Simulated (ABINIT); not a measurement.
Planning a run of ABINIT 10.8.3 on Mg2Si (Fm-3m). The input:

```
acell 3*1.0 Angstrom
rprim 
  -0.000000000000 3.175000000000 3.175000000000
  3.175000000000 -0.000000000000 3.175000000000
  3.175000000000 3.175000000000 -0.000000000000
ntypat 2
znucl 12 14
natom 3
typat 1 1 2
xred 
  0.250000000000 0.250000000000 0.250000000000
  0.750000000000 0.750000000000 0.750000000000
  0.000000000000 0.000000000000 0.000000000000
pp_dirpath "pseudos"
pseudos "Mg.upf, Si.upf"
ecut 38
ngkpt 4 4 4
nshiftk 1
shiftk 0 0 0
kptopt 1
chksymbreak 0
istwfk *1
occopt 1
irdwfk 1
optdriver 3
nband 246
ecuteps 7.2
inclvkb 2
awtr 1
symchi 1
irdqps 1
gwcalctyp 10
nqptdm 7
qptdm 
  0.2500000000 0.0000000000 0.0000000000
  0.5000000000 0.0000000000 0.0000000000
  0.2500000000 0.2500000000 0.0000000000
  0.5000000000 0.2500000000 0.0000000000
  -0.2500000000 0.2500000000 0.0000000000
  0.5000000000 0.5000000000 0.0000000000
  -0.2500000000 0.5000000000 0.2500000000
indata_prefix "in"
outdata_prefix "out"
tmpdata_prefix "tmp"
```

```sh
OMP_NUM_THREADS=1 mpirun -n 4 abinit run.abi > log; mrgscr < mrgscr.stdin
```

Q: How long will it take on 4 MPI ranks of Arm Neoverse V1, shared host, and how much memory?

It took 2.3 min; on shared hardware allow 70 s to 4.6 min. Peak host memory was 2.2 GiB.

[Paths, hosts, dates, memory and timing lines, banners, echoed tables and standing remarks are left out of the program output.]

[Logs are printed without paths, hosts, clocks, repeated set-up lines and the standing remarks that a program may print on its own settings, such as how far it seeks lower states.]

[Runs of the session that timed out or met a known fault of the program may be left out.]

[Hosts, paths, dates, database ids (printed as entryN), source tags and the programs' standing remarks are cut or masked in the printed files.]

[G0W0 gaps are taken among the corrected bands and points alone; a level outside them can change the order at an edge.]

[Where the unnamed code stands beside ABINIT at settings called matched, ABINIT's density can come from a denser mesh and the files from another edition; pairs whose starting gaps differed by over 0.03 eV were left out, so agreement reads better than it is.]
